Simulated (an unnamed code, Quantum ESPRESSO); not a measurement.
## MgS: band edges in two programs

How far can the band-edge numbers of MgS be trusted? Compute them twice, with different programs.

Program: Quantum ESPRESSO 7.5 and the unnamed code. Level of theory: DFT PBEsol, scalar-relativistic, plane waves, GBRV ultrasoft pseudopotentials, in the first sound run; inputs show where later runs differ. Results are calculated unless marked as measured.

## 1. Set-up

The structure is cubic, space group F-43m (No. 216). Conventional cell: a = 5.648 Å, b = 5.648 Å, c = 5.648 Å, α = 90.00°, β = 90.00°, γ = 90.00°. Nearest to Mg lie 4 S at 2.45 Å. Nearest to S lie 4 Mg at 2.45 Å. Farther neighbours and most contacts between anions are not listed.

## 2. Ground state, Quantum ESPRESSO

The self-consistent density of the unstrained cell, on which its band runs build.

The input, scf.in:

```
&control
   calculation = 'scf'
   prefix = 'x'
   outdir = './tmp'
   pseudo_dir = './pseudo'
   tprnfor = .true.
   tstress = .true.
/
&system
   ibrav = 0
   nat = 2
   ntyp = 2
   ecutwfc = 45.0
   ecutrho = 270.0
   occupations = 'fixed'
   nbnd = 10
/
&electrons
   conv_thr = 1.0d-12
   mixing_beta = 0.7
   electron_maxstep = 100
/
ATOMIC_SPECIES
 Mg     24.3050  Mg.upf
 S      32.0600  S.upf
CELL_PARAMETERS angstrom
     0.000000000    2.824188178    2.824188178
     2.824188178    0.000000000    2.824188178
     2.824188178    2.824188178    0.000000000
ATOMIC_POSITIONS crystal
 Mg     0.000000000   0.000000000   0.000000000
 S      0.750000000   0.750000000   0.750000000
K_POINTS automatic
 6 6 6 0 0 0
```

Started as:

```sh
$ OMP_NUM_THREADS=1 mpirun -n 4 pw.x -nk 4 -in scf.in > scf.out
```

The log of the run:

```text
Program PWSCF v.7.5

     This program is part of the open-source Quantum ESPRESSO suite
     for quantum simulation of materials; please cite
         "P. Giannozzi et al., J. Phys.:Condens. Matter 21 395502 (2009);
         "P. Giannozzi et al., J. Phys.:Condens. Matter 29 465901 (2017);
         "P. Giannozzi et al., J. Chem. Phys. 152 154105 (2020);
     in publications or presentations arising from this work. More details at

     Message from routine setup:
     using ibrav=0 with symmetry is DISCOURAGED, use correct ibrav instead

     G-vector sticks info
     --------------------
     sticks:   dense  smooth     PW     G-vecs:    dense   smooth      PW
     Sum        1069     703    211                22899    12339    2085

     Using Slab Decomposition

     bravais-lattice index     =            0
     lattice parameter (alat)  =       7.5476  a.u.
     unit-cell volume          =     304.0237 (a.u.)^3
     number of atoms/cell      =            2
     number of atomic types    =            2
     number of electrons       =        16.00
     number of Kohn-Sham states=           10
     kinetic-energy cutoff     =      45.0000  Ry
     charge density cutoff     =     270.0000  Ry
     scf convergence threshold =      1.0E-12
     mixing beta               =       0.7000
     number of iterations used =            8  plain     mixing
     Exchange-correlation= SLA  PW   PSX  PSC
                           (   1   4  10   8   0   0   0)

     celldm(1)=   7.547576  celldm(2)=   0.000000  celldm(3)=   0.000000
     celldm(4)=   0.000000  celldm(5)=   0.000000  celldm(6)=   0.000000

     crystal axes: (cart. coord. in units of alat)
               a(1) = (   0.000000   0.707107   0.707107 )
               a(2) = (   0.707107   0.000000   0.707107 )
               a(3) = (   0.707107   0.707107   0.000000 )

     reciprocal axes: (cart. coord. in units 2 pi/alat)
               b(1) = ( -0.707107  0.707107  0.707107 )
               b(2) = (  0.707107 -0.707107  0.707107 )
               b(3) = (  0.707107  0.707107 -0.707107 )

     PseudoPot. # 1 for Mg read from file:
     ./pseudo/Mg.upf
     Pseudo is Ultrasoft, Zval = 10.0
     Using radial grid of  821 points,  7 beta functions with:
                l(1) =   0
                l(2) =   0
                l(3) =   0
                l(4) =   1
                l(5) =   1
                l(6) =   2
                l(7) =   2
     Q(r) pseudized with  8 coefficients,  rinner =    1.200   1.200   1.200
                                                       1.200   1.200

     PseudoPot. # 2 for S  read from file:
     ./pseudo/S.upf
     Pseudo is Ultrasoft + core correction, Zval =  6.0
     Using radial grid of  907 points,  6 beta functions with:
                l(1) =   0
                l(2) =   0
                l(3) =   1
                l(4) =   1
                l(5) =   2
                l(6) =   2
     Q(r) pseudized with  8 coefficients,  rinner =    1.300   1.300   1.300
                                                       1.300   1.300

     atomic species   valence    mass     pseudopotential
     Mg               10.00    24.30500     Mg( 1.00)
     S                 6.00    32.06000     S ( 1.00)

     24 Sym. Ops. (no inversion) found

   Cartesian axes

     site n.     atom                  positions (alat units)
         1        Mg     tau(   1) = (   0.0000000   0.0000000   0.0000000  )
         2        S      tau(   2) = (   1.0606602   1.0606602   1.0606602  )

     number of k points=    16
                       cart. coord. in units 2pi/alat
        k(    1) = (   0.0000000   0.0000000   0.0000000), wk =   0.0092593
        k(    2) = (   0.1178511   0.1178511  -0.1178511), wk =   0.0740741
        k(    3) = (   0.2357023   0.2357023  -0.2357023), wk =   0.0740741
        k(    4) = (  -0.3535534  -0.3535534   0.3535534), wk =   0.0370370
        k(    5) = (   0.2357023   0.0000000  -0.0000000), wk =   0.0555556
        k(    6) = (   0.3535534   0.1178511  -0.1178511), wk =   0.2222222
        k(    7) = (  -0.2357023  -0.4714045   0.4714045), wk =   0.2222222
        k(    8) = (  -0.1178511  -0.3535534   0.3535534), wk =   0.2222222
        k(    9) = (   0.0000000  -0.2357023   0.2357023), wk =   0.1111111
        k(   10) = (   0.4714045   0.0000000  -0.0000000), wk =   0.0555556
        k(   11) = (  -0.1178511  -0.5892557   0.5892557), wk =   0.2222222
        k(   12) = (  -0.0000000  -0.4714045   0.4714045), wk =   0.1111111
        k(   13) = (  -0.7071068   0.0000000   0.0000000), wk =   0.0277778
        k(   14) = (  -0.2357023  -0.4714045   0.7071068), wk =   0.2222222
        k(   15) = (  -0.1178511  -0.3535534   0.5892557), wk =   0.2222222
        k(   16) = (  -0.7071068   0.2357023   0.0000000), wk =   0.1111111

     Dense  grid:    22899 G-vectors     FFT dimensions: (  40,  40,  40)

     Smooth grid:    12339 G-vectors     FFT dimensions: (  36,  36,  36)

     Initial potential from superposition of free atoms

     starting charge      15.6997, renormalised to      16.0000
     Starting wfcs are    9 randomized atomic wfcs +    1 random wfcs

     per-process dynamical memory:    37.2 Mb

     Self-consistent Calculation

     iteration #  1     ecut=    45.00 Ry     beta= 0.70
     Davidson diagonalization with overlap
     ethr =  1.00E-02,  avg # of iterations =  5.7

     total energy              =    -149.27824948 Ry
     estimated scf accuracy    <       0.17422656 Ry

     iteration #  2     ecut=    45.00 Ry     beta= 0.70
     Davidson diagonalization with overlap
     ethr =  1.09E-03,  avg # of iterations =  2.2

     total energy              =    -149.32802620 Ry
     estimated scf accuracy    <       0.03672734 Ry

     iteration #  3     ecut=    45.00 Ry     beta= 0.70
     Davidson diagonalization with overlap
     ethr =  2.30E-04,  avg # of iterations =  2.0

     total energy              =    -149.33457864 Ry
     estimated scf accuracy    <       0.00077367 Ry

     iteration #  4     ecut=    45.00 Ry     beta= 0.70
     Davidson diagonalization with overlap
     ethr =  4.84E-06,  avg # of iterations =  7.2

     total energy              =    -149.33468476 Ry
     estimated scf accuracy    <       0.00006106 Ry

     iteration #  5     ecut=    45.00 Ry     beta= 0.70
     Davidson diagonalization with overlap
     ethr =  3.82E-07,  avg # of iterations =  2.1

     total energy              =    -149.33469807 Ry
     estimated scf accuracy    <       0.00000024 Ry

     iteration #  6     ecut=    45.00 Ry     beta= 0.70
     Davidson diagonalization with overlap
     ethr =  1.51E-09,  avg # of iterations =  5.4

     total energy              =    -149.33469880 Ry
     estimated scf accuracy    <       0.00000020 Ry

     iteration #  7     ecut=    45.00 Ry     beta= 0.70
     Davidson diagonalization with overlap
     ethr =  1.26E-09,  avg # of iterations =  2.0

     total energy              =    -149.33469883 Ry
     estimated scf accuracy    <          1.1E-09 Ry

     iteration #  8     ecut=    45.00 Ry     beta= 0.70
     Davidson diagonalization with overlap
     ethr =  7.14E-12,  avg # of iterations =  4.9

     total energy              =    -149.33469883 Ry
     estimated scf accuracy    <          5.4E-11 Ry

     iteration #  9     ecut=    45.00 Ry     beta= 0.70
     Davidson diagonalization with overlap
     ethr =  3.38E-13,  avg # of iterations =  4.4

     total energy              =    -149.33469883 Ry
     estimated scf accuracy    <          1.7E-11 Ry

     iteration # 10     ecut=    45.00 Ry     beta= 0.70
     Davidson diagonalization with overlap
     ethr =  1.08E-13,  avg # of iterations =  1.9

     total energy              =    -149.33469883 Ry
     estimated scf accuracy    <          1.4E-12 Ry

     iteration # 11     ecut=    45.00 Ry     beta= 0.70
     Davidson diagonalization with overlap
     ethr =  1.00E-13,  avg # of iterations =  1.0

     End of self-consistent calculation

          k = 0.0000 0.0000 0.0000 (  1471 PWs)   bands (ev):

   -70.4134 -37.3775 -37.3775 -37.3775  -8.2874   3.0042   3.0042   3.0042
     6.3328  10.8659

          k = 0.1179 0.1179-0.1179 (  1531 PWs)   bands (ev):

   -70.4134 -37.3783 -37.3777 -37.3777  -8.1309   1.9031   2.9131   2.9131
     7.3542  10.6133

          k = 0.2357 0.2357-0.2357 (  1540 PWs)   bands (ev):

   -70.4134 -37.3797 -37.3779 -37.3779  -7.7802   0.4225   2.7481   2.7481
     8.0428  11.0620

          k =-0.3536-0.3536 0.3536 (  1538 PWs)   bands (ev):

   -70.4133 -37.3803 -37.3780 -37.3780  -7.5802  -0.1980   2.6728   2.6728
     8.0183  10.5325

          k = 0.2357 0.0000-0.0000 (  1531 PWs)   bands (ev):

   -70.4134 -37.3783 -37.3778 -37.3778  -8.0790   1.9286   2.6966   2.6966
     7.6833  10.0075

          k = 0.3536 0.1179-0.1179 (  1549 PWs)   bands (ev):

   -70.4134 -37.3793 -37.3781 -37.3781  -7.7911   0.8432   2.4202   2.4824
     8.3639   9.8990

          k =-0.2357-0.4714 0.4714 (  1547 PWs)   bands (ev):

   -70.4133 -37.3801 -37.3784 -37.3782  -7.5282   0.0736   2.0472   2.4660
     8.5721   9.6791

          k =-0.1179-0.3536 0.3536 (  1557 PWs)   bands (ev):

   -70.4133 -37.3799 -37.3785 -37.3780  -7.5948   0.2614   1.9225   2.6571
     8.9555   9.6636

          k = 0.0000-0.2357 0.2357 (  1542 PWs)   bands (ev):

   -70.4134 -37.3790 -37.3781 -37.3778  -7.9073   1.1467   2.3001   2.8887
     8.4276  10.2941

          k = 0.4714 0.0000-0.0000 (  1552 PWs)   bands (ev):

   -70.4133 -37.3797 -37.3784 -37.3784  -7.6149   0.6412   2.1769   2.1769
     7.4876   8.9751

          k =-0.1179-0.5893 0.5893 (  1553 PWs)   bands (ev):

   -70.4133 -37.3801 -37.3788 -37.3785  -7.4144   0.3388   1.5957   2.1087
     7.4348   9.3080

          k =-0.0000-0.4714 0.4714 (  1550 PWs)   bands (ev):

   -70.4133 -37.3798 -37.3792 -37.3783  -7.4054   0.5535   0.9630   2.3269
     8.1669  10.3155

          k =-0.7071 0.0000 0.0000 (  1572 PWs)   bands (ev):

   -70.4133 -37.3804 -37.3787 -37.3787  -7.3520   0.1347   1.9511   1.9511
     6.7087   8.5465

          k =-0.2357-0.4714 0.7071 (  1548 PWs)   bands (ev):

   -70.4133 -37.3797 -37.3787 -37.3783  -7.5409   0.5085   1.6608   2.2950
     8.5472  10.0143

          k =-0.1179-0.3536 0.5893 (  1556 PWs)   bands (ev):

   -70.4133 -37.3799 -37.3790 -37.3784  -7.4054   0.4061   1.2990   2.0871
     8.6253   9.9489

          k =-0.7071 0.2357 0.0000 (  1558 PWs)   bands (ev):

   -70.4133 -37.3800 -37.3790 -37.3786  -7.3452   0.4498   1.4092   1.7100
     7.8278   9.7620

     highest occupied, lowest unoccupied level (ev):     3.0042    6.3328

!    total energy              =    -149.33469883 Ry
     estimated scf accuracy    <          3.1E-14 Ry

     The total energy is the sum of the following terms:
     one-electron contribution =    -114.44210328 Ry
     hartree contribution      =      57.60129912 Ry
     xc contribution           =     -25.06075280 Ry
     ewald contribution        =     -67.43314187 Ry

     convergence has been achieved in  11 iterations

     Forces acting on atoms (cartesian axes, Ry/au):

     atom    1 type  1   force =     0.00000000   -0.00000000    0.00000000
     atom    2 type  2   force =    -0.00000000    0.00000000   -0.00000000

     Total force =     0.000000     Total SCF correction =     0.000000

     Computing stress (Cartesian axis) and pressure

          total   stress  (Ry/bohr**3)                   (kbar)     P=        0.02
   0.00000017   0.00000000  -0.00000000            0.02        0.00       -0.00
  -0.00000000   0.00000017   0.00000000           -0.00        0.02        0.00
   0.00000000   0.00000000   0.00000017            0.00        0.00        0.02

     Writing all to output data dir ./tmp/x.save/ :
     XML data file, charge density, pseudopotentials, collected wavefunctions

   JOB DONE.
```

Run time: 3.2 s. Hardware: 4 MPI ranks of Arm Neoverse V2, shared host; peak memory 0.08 GiB; 12 s of CPU time.

Numbers from this step:

```yaml
free_energy: -2031.8021 eV
energy_per_atom: -1015.9010 eV
volume_per_atom: 22.53 Å³
pressure: 0.002 GPa
gap_on_the_ground_state_mesh: 3.329 eV
```

At this level the gap is 3.33 eV on the k-mesh of the self-consistent run, which can miss the band edges.

(Part 1 of 4 ends here.)

[Launcher and loader lines and one remark on files are left out of these logs.]

[Logs are printed without paths, hosts, clocks, repeated set-up lines and the standing remarks that a program may print on its own settings, such as how far it seeks lower states.]

[Hosts, paths, dates, database ids (printed as entryN), source tags and the programs' standing remarks are cut or masked in the printed files.]
